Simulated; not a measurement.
# BaC2 after a short run at 150 K: unfolded bands, part 2 of 2

Wanted: the spectral function A(k,E) of BaC2 after a short run at 150 K along the parent's path. Spin–orbit coupling is left out of the bands unless a step names it.

DFT, LDA, plane-wave PAW, default files, scalar-relativistic.

So far. Step 2 (Dynamics at 150 K): Mean square displacement at the end: Ba 0.0017 Å², C 0.016 Å².

### 3. Effective bands (continued)

Sums over each group's atoms; left-over states aren't shared out by site. Site centres, by row:

| group | element | shell | occupied states | centre of occupied part (eV) | centre up to the window's top (eV) |
| --- | --- | --- | --- | --- | --- |
| Ba | Ba | 5s | 15.51 | -25.98 | -25.98 |
| Ba | Ba | 6s | 3.811 | -4.753 | -2.135 |
| Ba | Ba | 5p | 46.48 | -11.16 | -11.16 |
| Ba | Ba | 6p | 1.32 | -1.52 | -1.333 |
| C | C | 2s | 21.96 | -7.293 | -7.023 |
| C | C | 2p | 52.97 | -2.598 | -1.037 |

Recipe: projected DOS times atomic cross section and asymmetry factor (linear light, 0° from the polarisation), occupied states only, Fermi edge at 20 K, a Lorentzian width of 0.1 eV growing by 0 eV per eV of binding energy, and a resolution of 0.15 eV. Curves are cut 10 eV under the photon energy, above any shell that the free atom's threshold puts out of reach, or at the lower edge of the window: 10 eV at 21.2 eV, 27.9 eV at 40.8 eV, 27.9 eV at 1253.6 eV, 27.9 eV at 1486.7 eV and 27.9 eV at 5950 eV. A star in tables and legends marks shells that hold the states left over by the projection (1.3 % of the filled ones), a stand-in for orbitals that the files don't project on. Matrix elements of the solid and inelastic losses aren't modelled, nor non-dipole terms, which matter above 3 keV.

Share of each shell in the spectrum's area (%), by photon energy:

```csv
shell,21.2 eV,40.8 eV,1253.6 eV,1486.7 eV,5950 eV
Ba 5s,0.0,0.6,24.5,25.0,35.0
Ba 5p,0.0,26.4,64.5,65.5,61.6
C 2s,5.6,17.9,9.2,7.8,2.4
C 2p,91.9,54.2,0.4,0.3,0.0
Ba 5d*,2.4,0.8,0.9,0.8,0.2
```

Cross sections used, in Mb an electron:

```csv
shell,21.2 eV,40.8 eV,1253.6 eV,1486.7 eV,5950 eV
Ba 5s,-,0.039,0.0019,0.0014,1.1e-4
Ba 5p,-,0.44,0.0018,0.0014,7.3e-5
C 2s,0.58,0.56,5.0e-4,3.1e-4,5.1e-6
C 2p,2.7,0.84,1.9e-5,9.8e-6,4.0e-8
Ba 5d*,2.4,0.35,7.0e-4,4.6e-4,8.2e-6
```

States with weight above 0.08 nearest the zero at Γ of the zone, within the window kept, -3.4 to 6.3 eV (levels that the program groups as degenerate share a row):

```csv
E (eV),"weight, total"
-2.40,0.82
-1.72,0.94
-0.96,0.13
-0.95,0.20
-0.93,0.81
-0.92,0.79
3.23,0.97
3.25,0.94
3.65,0.95
4.36,0.33
```

States with weight above 0.08 nearest the zero at X of the zone, within the window kept, -3.4 to 6.3 eV (levels that the program groups as degenerate share a row):

```
E (eV)  weight, total
 -2.56           0.45
 -2.51           0.44
 -1.23           0.92
 -0.96           0.55
 -0.95           0.28
 -0.93           0.11
 -0.72           0.90
  1.51           0.91
  5.31           0.19
  5.33           0.17
```

States with weight above 0.08 nearest the zero at P of the zone, within the window kept, -3.4 to 6.3 eV (levels that the program groups as degenerate share a row):

```csv
E (eV),"weight, total"
-2.98,0.46
-1.19,0.46
-1.17,0.46
-1.17,0.48
-1.16,0.46
-0.07,0.45
-0.07,0.47
2.82,0.27
2.94,0.35
2.96,0.44
```

### 4. The host crystal

System of this step: BaC2. The structure is tetragonal, space group I4/mmm (No. 139). The conventional cell has a = 4.407 Å, b = 4.407 Å, c = 7.269 Å, α = 90.00°, β = 90.00°, γ = 90.00°. Nearest to Ba lie 10 C at 3.00 to 3.18 Å. Nearest to C lie 1 C at 1.26 Å and 5 Ba at 3.00 to 3.18 Å. Farther neighbours are not listed.

The perfect host is the reference for the supercell.

Contents of input.yaml:

```yaml
crystal:
  lattice:
    - [-2.203521, 2.203521, 3.634493]
    - [2.203521, -2.203521, 3.634493]
    - [2.203521, 2.203521, -3.634493]
  atoms:
    - { symbol: Ba, position: [0.0, 0.0, 0.0] }
    - { symbol: C, position: [0.412992, 0.412992, 0.0] }
    - { symbol: C, position: [0.587008, 0.587008, 0.0] }
kpoints:
  mp_grid: { grid: [10, 10, 10] }
  band_path:
    path:
      - [0.0, 0.0, 0.0]
      - [0.0, 0.0, 0.5]
      - [0.25, 0.25, 0.25]
      - [0.0, 0.5, 0.0]
      - [0.0, 0.0, 0.0]
      - [0.5, 0.5, -0.5]
      - [0.341894, 0.658106, -0.341894]
    npoints: 11
scf:
  occupations: { method: fermi_dirac, width: 0.02 }
  n_extra_bands: 12
hamiltonian:
  xc: lda
  pseudopotentials: { kind: paw }
output:
  forces: true
  stress: true
  dos:
    projected: true
    de: 0.05
    e_range: [-30, 12]
    nscf_kmesh: { grid: [12, 12, 12] }
  fatbands: true
```

The run is started by

```sh
$ dft run input.yaml --threads 2 --pin off --max-ram 6144MiB --backend cpu --events-out ev --progress --plain --runs-dir out
```

Wall time 11 s (2 threads of Arm Neoverse V1, shared host); peak memory 0.41 GiB; 22 s of CPU time.

Numbers from this step:

```yaml
free_energy: -6264.8645 eV
fermi_energy: 5.099 eV
symmetry_operations: 16
pressure: -4.196 GPa
gap_on_the_k_mesh: 1.498 eV
gap_on_the_path: 1.498 eV
least_direct_gap_on_the_path: 2.190 eV
valence_top_on_path: 0 eV
```

The electronic bands at the labelled points (eV, zero at the valence-band maximum; v1 is the highest filled band, c1 the lowest empty one):

```
          point     v4     v3     v2     v1    c1    c2    c3    c4
              Γ  -2.39  -1.69  -0.85  -0.85  3.21  3.21  3.74  4.69
0.45 of the way  -2.52  -1.91  -1.05  -0.92  2.29  4.75  5.20  5.62
              X  -2.52  -1.19  -0.88  -0.70  1.50  5.50  6.39  7.32
0.45 of the way  -2.76  -1.17  -0.95  -0.38  1.85  4.57  6.46  7.89
              P  -3.02  -1.10  -1.10  -0.02  3.00  3.00  6.63  7.65
0.45 of the way  -3.15  -1.47  -1.32  -0.01  3.46  3.57  6.51  7.12
              N  -3.32  -1.94  -1.61   0.00  4.52  5.26  5.43  6.01
0.55 of the way  -2.92  -1.54  -1.21  -0.68  3.41  3.80  4.40  5.72
              Γ  -2.39  -1.69  -0.85  -0.85  3.21  3.21  3.74  4.69
0.45 of the way  -3.17  -0.94  -0.94  -0.32  3.19  4.29  4.29  5.19
              M  -2.81  -0.98  -0.98  -0.21  2.67  5.83  6.42  6.42
0.45 of the way  -2.82  -1.22  -1.11  -0.22  3.03  6.08  6.24  6.40
              S  -2.81  -1.76  -1.43  -0.35  4.22  4.84  5.73  6.79
```

Of the projections kept (Ba s, Ba p, C s, C p, not projected), the largest for each band there; the rest of the weight can lie on other orbitals:

```csv
point,v4,v3,v2,v1,c1,c2,c3,c4
Γ,C s 0.56,C p 0.58,C p 0.97,C p 0.97,C p 0.58,C p 0.58,not projected 1.00,not projected 0.46
X,C s 0.52,C p 0.92,C p 0.95,C p 0.66,C p 0.58,C p 0.59,not projected 0.94,not projected 1.00
P,C s 0.48,C p 0.93,C p 0.93,C p 0.67,C p 0.52,C p 0.52,not projected 0.95,not projected 0.91
N,C p 0.46,C p 0.86,C p 0.97,C p 0.68,C p 0.72,not projected 0.62,C p 0.82,not projected 0.97
Γ,C s 0.56,C p 0.58,C p 0.97,C p 0.97,C p 0.58,C p 0.58,not projected 1.00,not projected 0.46
M,C p 0.47,C p 0.96,C p 0.96,C p 0.66,not projected 1.00,Ba s 0.76,C p 0.80,C p 0.80
```

The DOS has structure finer than the step of the table below, so its rows give means over 1 eV, whole bins alone (the curve runs from -27.4 to 8.86 eV). Peaks (eV: height): total -25.9: 20, -11.0: 20.0, -10.6: 5.90, 7.9: 5.63; C 2p -3.1: 1.71, -1.2: 4.79, 0.0: 2.99, 5.1: 1.08; Ba 5p -11.0: 19.4; C 2s -12.2: 2.51, -10.6: 1.17, -3.1: 1.63, 0.0: 0.917; Ba 6s -3.1: 0.282, 6.0: 0.436, 7.9: 0.479, 8.4: 0.410.

* holds the states left over by the projection beside any projected weight of its own. The DOS by E, zero at the valence-band maximum; means over each step; 7 of 8 lines; values in states/eV/cell:

```
E (eV)   total    C 2p   Ba 5p     C 2s    Ba 6s   Ba 5d*    Ba 6p
   -26    2.00  0.0357  3.0e-5  0.00238   0.0222        0        0
   -25       0       0       0        0        0        0        0
   -24       0       0       0        0        0        0        0
   -23       0       0       0        0        0        0        0
   -22       0       0       0        0        0        0        0
   -21       0       0       0        0        0        0        0
   -20       0       0       0        0        0        0        0
   -19       0       0       0        0        0        0        0
   -18       0       0       0        0        0        0        0
   -17       0       0       0        0        0        0        0
   -16       0       0       0        0        0        0        0
   -15       0       0       0        0        0        0        0
   -14       0       0       0        0        0        0        0
   -13   0.164  0.0243  0.0548   0.0811  0.00373        0        0
   -12    1.84   0.303   0.484    0.964   0.0780   4.5e-4        0
   -11    5.72   0.286    5.09    0.329  0.00787  0.00639        0
   -10   0.282  0.0298   0.186   0.0652   1.3e-4  0.00133        0
    -9       0       0       0        0        0        0        0
    -8       0       0       0        0        0        0        0
    -7       0       0       0        0        0        0        0
    -6       0       0       0        0        0        0        0
    -5       0       0       0        0        0        0        0
    -4       0       0       0        0        0        0        0
    -3    1.97   0.897       0    0.896    0.101   0.0372   0.0389
    -2    1.66    1.45       0   0.0480    0.104   0.0367   0.0188
    -1    2.92    2.61       0   0.0834   0.0822   0.0670   0.0791
     0    1.45   0.966       0    0.291   0.0770   0.0844   0.0272
     1  9.5e-4  5.4e-4       0        0        0   4.0e-4        0
     2   0.320   0.178       0  0.00179   6.3e-4    0.140   4.5e-5
     3   0.987   0.449       0  0.00788  0.00500    0.525   3.7e-4
     4    1.44   0.579       0   0.0114   0.0182    0.829   9.4e-4
     5    1.97   0.804       0   0.0331    0.115     1.02  0.00262
     6    2.43   0.519       0   0.0646    0.331     1.51  0.00431
     7    3.10   0.338       0   0.0498    0.194     2.52  0.00263
     8    4.67   0.519       0    0.171    0.359     3.62  0.00377
```

This run's widths, added to any smearing of the DOS itself: Gaussian 0.35 eV, Lorentzian 0.1 eV plus 0.08 an eV of depth. Table of intensity by binding energy, zero at the valence-band maximum; values in % of the maximum within 13 eV:

```
binding energy (eV)  21.2 eV  100 eV  1486.7 eV  5414.7 eV
                 -1     1.29    1.93      0.361      0.305
                  0     39.8    57.9       4.86       2.11
                  1     74.1    76.2       2.56       1.28
                  2     36.8    41.7       2.22       1.32
                  3     32.8    81.7       8.28       3.43
                  4     2.54    6.13       1.19      0.888
                  5    0.769    2.30       1.05      0.977
                  6    0.396    1.88       1.36       1.33
                  7    0.246    2.20       2.04       2.01
                  8    0.169    3.31       3.50       3.47
                  9    0.123    6.69       7.65       7.58
                 10        -    23.8       28.3       28.0
                 11        -    69.8       99.4       99.4
                 12        -    53.4       36.8       34.7
                 13        -    23.5       13.2       12.2
                 14        -    6.74       4.74       4.54
                 15        -    3.21       2.56       2.52
                 16        -    1.96       1.69       1.72
                 17        -    1.38       1.28       1.35
                 18        -    1.09       1.09       1.19
                 19        -   0.952       1.03       1.18
                 20        -   0.923       1.08       1.30
                 21        -    1.01       1.28       1.60
                 22        -    1.26       1.72       2.23
                 23        -    1.86       2.68       3.56
                 24        -    3.41       5.09       6.85
                 25        -    7.79       11.9       16.1
                 26        -    12.9       19.8       26.9
                 27        -    6.89       10.5       14.2
```

The spectra weight each projected shell by its atomic cross section (Dirac–Hartree–Slater) and angular factor, for unpolarised light with the analyser at 54.7° from the beam. Broadening, on top of any smearing of the DOS itself: a Gaussian of 0.35 eV and a Lorentzian of 0.1 eV plus 0.08 times the binding energy (full widths), Fermi edge at 20 K. Curves are cut 10 eV under the photon energy, above any shell that the free atom's threshold puts out of reach, or at the lower edge of the window: 10 eV at 21.2 eV, 27.5 eV at 100 eV, 27.5 eV at 1486.7 eV and 27.5 eV at 5414.7 eV. Dipole terms alone, which is rough above 3 keV; no background, satellites or final-state effects.

Share of each shell in the spectrum's area (%), by photon energy:

```
 shell  21.2 eV  100 eV  1486.7 eV  5414.7 eV
 Ba 5s      0.0     7.9       21.7       28.7
 Ba 5p      0.0    19.1       68.7       67.7
  C 2s      4.4    35.3        7.5        2.4
  C 2p     92.4    37.3        0.6        0.0
Ba 5d*      3.1     0.1        0.9        0.3
```

Cross sections used, in Mb an electron:

```
 shell  21.2 eV  100 eV  1486.7 eV  5414.7 eV
 Ba 5s        -   0.064     0.0014     1.3e-4
 Ba 5p        -   0.047     0.0014     9.2e-5
  C 2s     0.58    0.18     3.1e-4     6.8e-6
  C 2p      2.7   0.079     9.8e-6     5.9e-8
Ba 5d*      2.4  0.0080     4.6e-4     1.1e-5
```

At this level the gap is 1.50 eV on the path.

### 5. Summary of results

| Property | Result |
| --- | --- |
| least gap of the main run, on its meshes and path | 1.51 eV |
| valence top among the solved points | 0.00 eV, weight 0.59 at (0.00, 0.50, 0.50) of the small cell's zone |
| conduction bottom among the solved points | 1.51 eV, weight 0.91 at (0.00, 0.00, 0.50) of the small cell's zone |
| weight of the stored levels near the edges (6 eV each way at most) held by levels of under half a state | 48 %, in 27.6 levels a point |
| strongest listed peak within 13 eV of the zero, at 1486.7 eV | 11.1 eV binding, mostly Ba 5p |
| strongest listed peak within 13 eV of the zero, at 21.2 eV | 1.3 eV binding, mostly C 2p |

In BaC2 after a short run at 150 K, 31 % of the unfolded weight of the stored levels near the edges (6 eV each way at most) lies in levels of weight 0.8 or more, which follow one band of the small cell, and 48 % in levels under 0.5 (counting the strongest levels, 40 or so a point); close or degenerate levels can share a band's weight without a visible splitting, and the cell has a gap of 1.51 eV. At 21.2 eV the valence spectrum has its highest listed peaks within 9.55 eV at 0.2 eV (C 2p), 1.3 eV (C 2p), 1.6 eV (C 2p) and 3.1 eV (C 2p). At 1486.7 eV the valence spectrum has its highest listed peak within 13 eV at 11.1 eV (Ba 5p). The shell named is the one with most of the intensity, cross sections included, not always the one with most states there. The structure comes from a computed Materials Project entry, not from a measurement. The spectra rest on a 4×4×4 mesh, so closely spaced maxima can be ripples of the mesh. Spin–orbit coupling is left out, which matters for the heavy atoms here. Semilocal Kohn–Sham gaps are too small. Point labels of the unfolded spectra are those of the small cell's ideal zone; band tables of other cells use their own zones, and a strained cell shifts the points a little. One cell of 24 atoms and one direction of each star were sampled; over many such cells the split levels would merge into broadened bands.

[Logs are printed without paths, hosts, clocks, repeated set-up lines and the standing remarks that a program may print on its own settings, such as how far it seeks lower states.]

[Hosts, paths, dates, database ids (printed as entryN), source tags and the programs' standing remarks are cut or masked in the printed files.]

[Maps of the electrostatic potential energy from the program leave out the sawtooth potential of an applied field or a dipole correction, so their vacuum need not be flat; work functions include it.]
